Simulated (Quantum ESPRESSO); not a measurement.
# HfN: pressure against volume, fitted and tested on a withheld row

The database entry behind the starting cell differs from later determinations by our own check (about 0.3 % short), so it need not match the best structure at ambient conditions.

System: HfN, 1 Hf and 1 N in the cell, space group Fm-3m. From the study “HfN (Fm-3m): mode Grüneisen parameters from a pressure series”.

Method: DFT LDA, scalar-relativistic, plane waves, PseudoDojo norm-conserving pseudopotentials (Quantum ESPRESSO 7.5). Settings shared by all rows: cutoff 92 Ry, 16×16×16 k-mesh, Marzari-Vanderbilt occupations, smearing width 0.02 Ry, SCF threshold 1.00e-12 Ry. This run has no spin polarisation although its electron count is odd. Runs of the series that gave no result are left out: press20-relax (not converged).

Each row is one run; the cell is scaled evenly and the fractional positions agree within 0.0002.

Computed values, one withheld (times on 8 MPI ranks of Arm Neoverse V1, shared host):

| volume (Å³/atom) | pressure (GPa) | time |
| --- | --- | --- |
| 10.49 | 15.99 | 13 s |
| 10.604 | 11.99 | 12 s |
| 10.725 | 7.99 | 13 s |
| 10.853 | 3.99 | 14 s |
| 10.991 | ? | 15 s |
| 11.136 | -4.00 | 15 s |

Q: What pressure should the row at volume = 10.991 Å³/atom hold? Fit a suitable law to the other rows.

**Law.** The bulk modulus is B = −dP/d ln V, and it changes with volume, so the pressure is fitted as a parabola in u = ln(V/10.853). In symbols, P = c0 + c1 u + c2 u², with pressure in GPa.

**Fit.** Least squares on 5 rows gives c0 = 3.9889, c1 = -328.571 and c2 = 708.788.

| volume (Å³/atom) | u | computed | fit | computed − fit |
| --- | --- | --- | --- | --- |
| 10.49 | -0.034019 | 15.99 | 15.987 | 0.003 |
| 10.604 | -0.02321 | 11.99 | 11.997 | -0.007 |
| 10.725 | -0.011864 | 7.99 | 7.987 | 0.003 |
| 10.853 | 0 | 3.99 | 3.989 | 0.001 |
| 11.136 | 0.025742 | -4.00 | -3.999 | -0.001 |

At V = 10.853, where u = 0, the slope gives B = −dP/d ln V = 329 GPa. The fit crosses zero pressure at u = 0.0125, V = 10.99 Å³/atom.

**Prediction.** At volume = 10.991 Å³/atom, u = 0.012635, so the law predicts -0.050 GPa. The computed value is -0.04 GPa, 0.010 above the prediction. The row lies between fitted rows, so this is an interpolation. The miss is 2.5 times the rms residual of the fit, 0.004.

[Hosts, paths, dates, database ids (printed as entryN), source tags and the programs' standing remarks are cut or masked in the printed files.]
